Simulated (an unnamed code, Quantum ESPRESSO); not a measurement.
# Bands by layer and vacuum level of monolayer InSe, part 5 of 6

How far below the vacuum do the levels of monolayer InSe lie, and where along the normal do they sit?

What experiments report for this system:
- Band energy, depth of valence band inversion: VBM (along Gamma-K) above the upper valence band at Gamma: 50 meV (micro-ARPES; exfoliated monolayer under graphene; 100 K; Noisy data; graphene-covered monolayer; inversion depth small compared with its uncertainty). “Indirect to direct gap crossover in two-dimensional InSe revealed by ARPES”, 2019, arxiv:1901.06943.

The unnamed code and Quantum ESPRESSO 7.5; DFT, LDA, plane-wave PAW, default files, scalar-relativistic (the session's first sound run).

So far. Step 4 (Bands by layer): The largest force component on a free atom is 0.078 eV/Å. The relaxation held a dispersion term that this run leaves out, so the two needn't agree; the term doesn't enter the levels.

## (9) Projected DOS and spectra

Level of this step: DFT, LDA, plane waves, ultrasoft GBRV pseudopotentials, scalar-relativistic (Quantum ESPRESSO).

projwfc.x splits the states by atom and shell, which the spectra need, since each shell has its own cross section.

projwfc.in reads:

```
&projwfc
  prefix = 'pes'
  outdir = './tmp'
  filpdos = 'pes'
  ngauss = 0
  degauss = 0.00882
  DeltaE = 0.05
  Emin = -30.77
  Emax = 11.23
/
```

On the command line:

```sh
$ OMP_NUM_THREADS=1 mpirun -n 8 projwfc.x -in projwfc.in > projwfc.out
```

What it wrote:

```text
[banner, memory and clock lines left out]
Program PROJWFC v.7.5 starts

          URL

     ./tmp/pes.save/

     IMPORTANT: XC functional enforced from input :
     Exchange-correlation= PZ
                           (   1   1   0   0   0   0   0)
     Any further DFT definition will be discarded
     Please, verify this is what you really want

     negative rho (up, down):  3.506E-04 0.000E+00

     Gaussian broadening (read from input): ngauss,degauss=   0    0.008820

     Calling projwave ....
     one sub-group per band group will be used

     linear algebra parallelized on   4 procs

  Problem Sizes
  natomwfc =           26
  nx       =           13
  nbnd     =           27
  nkstot   =            7
  npwx     =         1066
  nkb      =           72

     Atomic states used for projection
     (read from pseudopotential files):

     state #   1: atom   1 (Se ), wfc  1 (l=0 m= 1)
     state #   2: atom   1 (Se ), wfc  2 (l=1 m= 1)
     state #   3: atom   1 (Se ), wfc  2 (l=1 m= 2)
     state #   4: atom   1 (Se ), wfc  2 (l=1 m= 3)
     state #   5: atom   2 (In ), wfc  1 (l=2 m= 1)
     state #   6: atom   2 (In ), wfc  1 (l=2 m= 2)
     state #   7: atom   2 (In ), wfc  1 (l=2 m= 3)
     state #   8: atom   2 (In ), wfc  1 (l=2 m= 4)
     state #   9: atom   2 (In ), wfc  1 (l=2 m= 5)
     state #  10: atom   2 (In ), wfc  2 (l=0 m= 1)
     state #  11: atom   2 (In ), wfc  3 (l=1 m= 1)
     state #  12: atom   2 (In ), wfc  3 (l=1 m= 2)
     state #  13: atom   2 (In ), wfc  3 (l=1 m= 3)
     state #  14: atom   3 (In ), wfc  1 (l=2 m= 1)
     state #  15: atom   3 (In ), wfc  1 (l=2 m= 2)
     state #  16: atom   3 (In ), wfc  1 (l=2 m= 3)
     state #  17: atom   3 (In ), wfc  1 (l=2 m= 4)
     state #  18: atom   3 (In ), wfc  1 (l=2 m= 5)
     state #  19: atom   3 (In ), wfc  2 (l=0 m= 1)
     state #  20: atom   3 (In ), wfc  3 (l=1 m= 1)
     state #  21: atom   3 (In ), wfc  3 (l=1 m= 2)
     state #  22: atom   3 (In ), wfc  3 (l=1 m= 3)
     state #  23: atom   4 (Se ), wfc  1 (l=0 m= 1)
     state #  24: atom   4 (Se ), wfc  2 (l=1 m= 1)
     state #  25: atom   4 (Se ), wfc  2 (l=1 m= 2)
     state #  26: atom   4 (Se ), wfc  2 (l=1 m= 3)

 k =   0.0000000000  0.0000000000  0.0000000000
==== e(   1) =   -15.60361 eV ====
     psi = 0.483*[#   5]+0.483*[#  14]+0.011*[#   1]+0.011*[#  23]+0.003*[#   2]
          +0.003*[#  24]+0.003*[#  11]+0.003*[#  20]
    |psi|^2 = 0.999
==== e(   2) =   -15.35986 eV ====
     psi = 0.188*[#   6]+0.188*[#   7]+0.188*[#  15]+0.188*[#  16]+0.060*[#   8]
          +0.060*[#   9]+0.060*[#  17]+0.060*[#  18]+0.002*[#   3]+0.002*[#   4]
          +0.002*[#  25]+0.002*[#  26]
    |psi|^2 = 0.999
==== e(   3) =   -15.35986 eV ====
     psi = 0.188*[#   6]+0.188*[#   7]+0.188*[#  15]+0.188*[#  16]+0.060*[#   8]
          +0.060*[#   9]+0.060*[#  17]+0.060*[#  18]+0.002*[#   3]+0.002*[#   4]
          +0.002*[#  25]+0.002*[#  26]
    |psi|^2 = 0.999
==== e(   4) =   -15.24576 eV ====
     psi = 0.188*[#   8]+0.188*[#   9]+0.188*[#  17]+0.188*[#  18]+0.061*[#   6]
          +0.061*[#   7]+0.061*[#  15]+0.061*[#  16]
    |psi|^2 = 0.999
==== e(   5) =   -15.24576 eV ====
     psi = 0.188*[#   8]+0.188*[#   9]+0.188*[#  17]+0.188*[#  18]+0.061*[#   6]
          +0.061*[#   7]+0.061*[#  15]+0.061*[#  16]
    |psi|^2 = 0.999
==== e(   6) =   -15.24535 eV ====
     psi = 0.231*[#   8]+0.231*[#   9]+0.231*[#  17]+0.231*[#  18]+0.016*[#   6]
          +0.016*[#   7]+0.016*[#  15]+0.016*[#  16]+0.003*[#   3]+0.003*[#   4]
          +0.003*[#  25]+0.003*[#  26]
    |psi|^2 = 0.999
==== e(   7) =   -15.24535 eV ====
     psi = 0.231*[#   8]+0.231*[#   9]+0.231*[#  17]+0.231*[#  18]+0.016*[#   6]
          +0.016*[#   7]+0.016*[#  15]+0.016*[#  16]+0.003*[#   3]+0.003*[#   4]
          +0.003*[#  25]+0.003*[#  26]
    |psi|^2 = 0.999
==== e(   8) =   -15.06348 eV ====
     psi = 0.420*[#   5]+0.420*[#  14]+0.057*[#   1]+0.057*[#  23]+0.016*[#  10]
          +0.016*[#  19]+0.005*[#   2]+0.005*[#  24]+0.002*[#  11]+0.002*[#  20]

    |psi|^2 = 1.000
==== e(   9) =   -15.03831 eV ====
     psi = 0.232*[#   6]+0.232*[#   7]+0.232*[#  15]+0.232*[#  16]+0.017*[#   8]
          +0.017*[#   9]+0.017*[#  17]+0.017*[#  18]
    |psi|^2 = 1.000
==== e(  10) =   -15.03831 eV ====
     psi = 0.232*[#   6]+0.232*[#   7]+0.232*[#  15]+0.232*[#  16]+0.017*[#   8]
          +0.017*[#   9]+0.017*[#  17]+0.017*[#  18]
    |psi|^2 = 1.000
==== e(  11) =   -14.24734 eV ====
     psi = 0.377*[#   1]+0.377*[#  23]+0.095*[#  10]+0.095*[#  19]+0.012*[#   5]
          +0.012*[#  14]+0.012*[#  11]+0.012*[#  20]+0.004*[#   2]+0.004*[#  24]

    |psi|^2 = 0.999
==== e(  12) =   -14.03392 eV ====
     psi = 0.332*[#   1]+0.332*[#  23]+0.074*[#   5]+0.074*[#  14]+0.049*[#  11]
          +0.049*[#  20]+0.044*[#  10]+0.044*[#  19]
    |psi|^2 = 0.999
==== e(  13) =    -6.96141 eV ====
     psi = 0.228*[#  10]+0.228*[#  19]+0.121*[#  11]+0.121*[#  20]+0.106*[#   2]
          +0.106*[#  24]+0.043*[#   1]+0.043*[#  23]
    |psi|^2 = 0.996
==== e(  14) =    -4.43566 eV ====
     psi = 0.293*[#   2]+0.293*[#  24]+0.161*[#  10]+0.161*[#  19]+0.041*[#   1]
          +0.041*[#  23]+0.004*[#   5]+0.004*[#  14]
    |psi|^2 = 0.997
==== e(  15) =    -2.18362 eV ====
     psi = 0.218*[#   3]+0.218*[#   4]+0.218*[#  25]+0.218*[#  26]+0.027*[#  12]
          +0.027*[#  13]+0.027*[#  21]+0.027*[#  22]+0.002*[#   8]+0.002*[#   9]
          +0.002*[#  17]+0.002*[#  18]
    |psi|^2 = 0.994
==== e(  16) =    -2.18362 eV ====
     psi = 0.218*[#   3]+0.218*[#   4]+0.218*[#  25]+0.218*[#  26]+0.027*[#  12]
          +0.027*[#  13]+0.027*[#  21]+0.027*[#  22]+0.002*[#   8]+0.002*[#   9]
          +0.002*[#  17]+0.002*[#  18]
    |psi|^2 = 0.994
[...]
+0.019*[#  13]+0.019*[#  21]+0.019*[#  22]+0.002*[#   8]+0.002*[#   9]
          +0.002*[#  17]+0.002*[#  18]+0.001*[#   6]+0.001*[#   7]+0.001*[#  15]
          +0.001*[#  16]
[...]
+0.019*[#  13]+0.019*[#  21]+0.019*[#  22]+0.002*[#   8]+0.002*[#   9]
          +0.002*[#  17]+0.002*[#  18]+0.001*[#   6]+0.001*[#   7]+0.001*[#  15]
          +0.001*[#  16]
[...]
+0.043*[#  20]+0.004*[#   5]+0.004*[#  14]
[...]
+0.072*[#  20]+0.053*[#   1]+0.053*[#  23]
[...]
+0.064*[#  23]+0.001*[#   2]+0.001*[#  24]
[...]
+0.025*[#   4]+0.025*[#  25]+0.025*[#  26]
[...]
+0.025*[#   4]+0.025*[#  25]+0.025*[#  26]
[...]
psi = 0.023*[#  11]+0.023*[#  20]+0.002*[#   1]+0.002*[#  23]
[...]
+0.017*[#   4]+0.017*[#  25]+0.017*[#  26]
[...]
+0.013*[#  17]+0.013*[#  18]+0.003*[#  11]+0.003*[#  20]+0.003*[#   2]
          +0.003*[#  24]
[...]
+0.074*[#  14]+0.063*[#   8]+0.063*[#   9]+0.063*[#  17]+0.063*[#  18]
          +0.021*[#   1]+0.021*[#  23]+0.003*[#  10]+0.003*[#  19]+0.001*[#   3]
          +0.001*[#   4]+0.001*[#  25]+0.001*[#  26]
[...]
+0.001*[#  26]
[...]
+0.002*[#  25]+0.002*[#  26]
[...]
+0.001*[#  14]+0.001*[#  23]
[...]
+0.002*[#  25]+0.002*[#  26]
[...]
+0.010*[#   1]+0.010*[#  23]+0.002*[#  10]+0.002*[#  19]
[...]
+0.002*[#  24]
[...]
+0.002*[#  24]
[...]
+0.002*[#   3]+0.002*[#   4]+0.002*[#  25]+0.002*[#  26]
[...]
+0.002*[#  22]
[...]
+0.002*[#  17]+0.002*[#  18]
[...]
+0.001*[#  16]
[...]
+0.003*[#   5]+0.003*[#  14]+0.001*[#   1]+0.001*[#  23]
[...]
+0.011*[#  22]
[...]
+0.009*[#  24]
[...]
+0.005*[#  24]
[...]
+0.005*[#  23]
[...]
psi = 0.002*[#  12]+0.002*[#  13]+0.002*[#  21]+0.002*[#  22]
[...]
+0.002*[#   1]+0.002*[#  23]
[...]
k =   0.0000000000  0.3849001795  0.0000000000
[...]
+0.001*[#  10]+0.001*[#  19]
[...]
+0.006*[#   1]+0.006*[#  23]+0.002*[#  10]+0.002*[#  19]
[...]
+0.002*[#  11]+0.002*[#  20]
[...]
+0.002*[#  25]+0.002*[#  26]
[...]
+0.001*[#   1]+0.001*[#  23]
[...]
+0.002*[#  25]+0.002*[#  26]
[...]
+0.003*[#  25]+0.003*[#  26]+0.001*[#   5]+0.001*[#  14]
[...]
+0.002*[#   3]+0.002*[#   4]+0.002*[#  25]+0.002*[#  26]
[...]
+0.009*[#  22]
[...]
+0.005*[#  23]
[...]
+0.009*[#  26]
[...]
+0.009*[#  20]
[...]
+0.002*[#  25]+0.002*[#  26]+0.001*[#   1]+0.001*[#  23]
[...]
+0.003*[#  25]+0.003*[#  26]+0.003*[#  10]+0.003*[#  19]
[...]
k =   0.0000000000 -0.5773502692  0.0000000000
[...]
+0.002*[#   3]+0.002*[#   4]+0.002*[#  25]+0.002*[#  26]
[...]
+0.015*[#  12]+0.015*[#  13]+0.015*[#  21]+0.015*[#  22]
[...]
psi = 0.006*[#  11]+0.006*[#  20]+0.001*[#  10]+0.001*[#  19]
[...]
k =   0.1666666667  0.2886751346  0.0000000000
[...]
+0.012*[#   1]+0.012*[#  23]+0.003*[#  10]+0.003*[#  19]
[...]
+0.002*[#  25]+0.002*[#  26]+0.001*[#   5]+0.001*[#  14]
[...]
+0.003*[#   3]+0.003*[#   4]+0.003*[#  25]+0.003*[#  26]
[...]
+0.038*[#  21]+0.038*[#  22]+0.010*[#   1]+0.010*[#  23]
[...]
+0.020*[#  25]+0.020*[#  26]+0.003*[#  10]+0.003*[#  19]
[...]
k =   0.1666666667  0.4811252244  0.0000000000
[...]
+0.001*[#   1]+0.001*[#  23]
[...]
+0.001*[#  25]+0.001*[#  26]
[...]
+0.001*[#  25]+0.001*[#  26]
[...]
+0.001*[#  25]+0.001*[#  26]
[...]
+0.001*[#  23]
[...]
k =   0.3333333333  0.5773502693  0.0000000000
[...]
+0.002*[#  24]
[...]
+0.002*[#  24]
[...]
+0.002*[#  20]
[...]
+0.003*[#  25]+0.003*[#  26]
[...]
+0.001*[#  24]
[...]
+0.028*[#   9]+0.028*[#  17]+0.028*[#  18]+0.002*[#   3]+0.002*[#   4]
          +0.002*[#  25]+0.002*[#  26]
[...]
+0.102*[#   9]+0.102*[#  17]+0.102*[#  18]+0.002*[#   1]+0.002*[#  23]

[...]
+0.001*[#  19]
[...]
+0.028*[#  22]+0.024*[#   8]+0.024*[#   9]+0.024*[#  17]+0.024*[#  18]
          +0.017*[#   6]+0.017*[#   7]+0.017*[#  15]+0.017*[#  16]
[...]
+0.025*[#  16]+0.024*[#  12]+0.024*[#  13]+0.024*[#  21]+0.024*[#  22]
          +0.021*[#   8]+0.021*[#   9]+0.021*[#  17]+0.021*[#  18]
[...]
+0.089*[#  26]+0.002*[#   5]+0.002*[#  11]+0.002*[#  14]+0.002*[#  20]

[...]
+0.098*[#  13]+0.098*[#  21]+0.098*[#  22]
[...]
+0.073*[#  13]+0.073*[#  21]+0.073*[#  22]+0.003*[#   6]+0.003*[#   7]
          +0.003*[#  15]+0.003*[#  16]
[...]
+0.054*[#  22]+0.022*[#   1]+0.022*[#  23]
[...]
+0.028*[#  22]+0.012*[#   1]+0.012*[#  23]
[...]
+0.076*[#  26]+0.064*[#  10]+0.064*[#  19]+0.002*[#   5]+0.002*[#  14]

[...]
==== e(  20) =     1.12011 eV ====
     psi = 0.133*[#  12]+0.133*[#  13]+0.133*[#  21]+0.133*[#  22]+0.087*[#   3]
          +0.087*[#   4]+0.087*[#  25]+0.087*[#  26]+0.002*[#   6]+0.002*[#   7]
          +0.002*[#  15]+0.002*[#  16]
    |psi|^2 = 0.889
==== e(  21) =     1.77818 eV ====
     psi = 0.288*[#  10]+0.288*[#  19]+0.089*[#   3]+0.089*[#   4]+0.089*[#  25]
          +0.089*[#  26]+0.013*[#  11]+0.013*[#  20]
    |psi|^2 = 0.961
==== e(  22) =     2.65351 eV ====
     psi = 0.139*[#  12]+0.139*[#  13]+0.139*[#  21]+0.139*[#  22]+0.122*[#   2]
          +0.122*[#  24]+0.032*[#   1]+0.032*[#  23]
    |psi|^2 = 0.868
==== e(  23) =     3.72061 eV ====
     psi = 0.139*[#  12]+0.139*[#  13]+0.139*[#  21]+0.139*[#  22]+0.063*[#   3]
          +0.063*[#   4]+0.063*[#  25]+0.063*[#  26]
    |psi|^2 = 0.810
==== e(  24) =     4.75302 eV ====
     psi = 0.198*[#  11]+0.198*[#  20]+0.109*[#  10]+0.109*[#  19]+0.077*[#   3]
          +0.077*[#   4]+0.077*[#  25]+0.077*[#  26]
    |psi|^2 = 0.922
==== e(  25) =     5.72639 eV ====
     psi = 0.202*[#  11]+0.202*[#  20]+0.021*[#   3]+0.021*[#   4]+0.021*[#  25]
          +0.021*[#  26]
    |psi|^2 = 0.492
==== e(  26) =     6.07922 eV ====
     psi = 0.168*[#  12]+0.168*[#  13]+0.168*[#  21]+0.168*[#  22]+0.061*[#   2]
          +0.061*[#  24]+0.043*[#   1]+0.043*[#  23]
    |psi|^2 = 0.878
==== e(  27) =     6.41368 eV ====
     psi = 0.003*[#  11]+0.003*[#  20]+0.002*[#   3]+0.002*[#   4]+0.002*[#  25]
          +0.002*[#  26]
    |psi|^2 = 0.015

Lowdin Charges:

     Atom #   1: total charge =   6.1770, s =  1.8011,
     Atom #   1: total charge =   6.1770, p =  4.3759, pz=  1.5861, px=  1.3949, py=  1.3949,
     Atom #   1: total charge =   6.1770, d =  0.0000, dz2=  0.0000, dxz=  0.0000, dyz=  0.0000, dx2-y2=  0.0000, dxy=  0.0000,
     Atom #   2: total charge =  12.7793, s =  1.1586,
     Atom #   2: total charge =  12.7793, p =  1.6407, pz=  0.6543, px=  0.4932, py=  0.4932,
     Atom #   2: total charge =  12.7793, d =  9.9799, dz2=  1.9945, dxz=  1.9956, dyz=  1.9956, dx2-y2=  1.9971, dxy=  1.9971,
     Atom #   3: total charge =  12.7793, s =  1.1586,
     Atom #   3: total charge =  12.7793, p =  1.6407, pz=  0.6543, px=  0.4932, py=  0.4932,
     Atom #   3: total charge =  12.7793, d =  9.9799, dz2=  1.9945, dxz=  1.9956, dyz=  1.9956, dx2-y2=  1.9971, dxy=  1.9971,
     Atom #   4: total charge =   6.1770, s =  1.8011,
     Atom #   4: total charge =   6.1770, p =  4.3759, pz=  1.5861, px=  1.3949, py=  1.3949,
     Atom #   4: total charge =   6.1770, d =  0.0000, dz2=  0.0000, dxz=  0.0000, dyz=  0.0000, dx2-y2=  0.0000, dxy=  0.0000,
     Spilling Parameter:   0.0023
```

This step gave:

```yaml
gap_from_the_dos_mesh: 1.2 eV
share_of_occupied_states_in_no_projected_shell: 0.0019 of the occupied states in the window
```

Maxima picked by a test of local sharpness, so broad peaks and shoulders can be missing; peaks within 0.45 eV of a curve's cut are left out. Valence peaks, by row:

| photon energy (eV) | binding energy (eV) | height (% of the maximum within 13 eV) | main shell | its share (%) |
| --- | --- | --- | --- | --- |
| 21.2 | 4.959 | 17.15 | Se 4p | 95.31 |
| 21.2 | 1.659 | 100 | Se 4p | 96.18 |
| 21.2 | 1.009 | 52.56 | Se 4p | 93.87 |
| 21.2 | 0.1593 | 27.15 | Se 4p | 93.92 |
| 60 | 13.86 | 244.4 | In 4d | 99.85 |
| 100 | 13.86 | 232.7 | In 4d | 97.75 |
| 100 | 5.609 | 11.68 | In 5s | 41.39 |
| 100 | 1.659 | 27.16 | Se 4p | 84.38 |
| 100 | 0.9593 | 15.19 | Se 4p | 76.97 |
| 100 | 0.1593 | 8.384 | Se 4p | 72.47 |
| 1487 | 13.86 | 236.5 | In 4d | 98.43 |
| 1487 | 5.609 | 10.69 | In 5s | 37.43 |
| 1487 | 1.659 | 28.55 | Se 4p | 84.22 |
| 1487 | 0.9593 | 16.01 | Se 4p | 76.58 |
| 1487 | 0.1593 | 8.742 | Se 4p | 72.9 |
| 8048 | 13.86 | 198.3 | In 4d | 90.41 |
| 8048 | 11.91 | 91.14 | Se 4s | 68.49 |
| 8048 | 5.609 | 41.57 | In 5s | 64.65 |
| 8048 | 1.659 | 58.66 | Se 4p | 77.29 |
| 8048 | 0.9593 | 35.57 | Se 4p | 65.03 |
| 8048 | 0.1593 | 20.37 | Se 4p | 59.01 |

Spectra as before, but with a recipe of its own (widths, and in some runs the light), which changes peak heights and what is resolved: Gaussian 0.3 eV, Lorentzian 0.1 eV plus 0.08 times the binding energy, unpolarised light, analyser at 54.7°, emission 0° from the normal, Fermi edge at 300 K; some photon energies differ too.

(Continued in part 6 of 6.)

[Logs are printed without paths, hosts, clocks, repeated set-up lines and the standing remarks that a program may print on its own settings, such as how far it seeks lower states.]

[Hosts, paths, dates, database ids (printed as entryN), source tags and the programs' standing remarks are cut or masked in the printed files.]

[Maps of the electrostatic potential energy from the unnamed code leave out the sawtooth potential of an applied field or a dipole correction, so their vacuum need not be flat; work functions include it.]
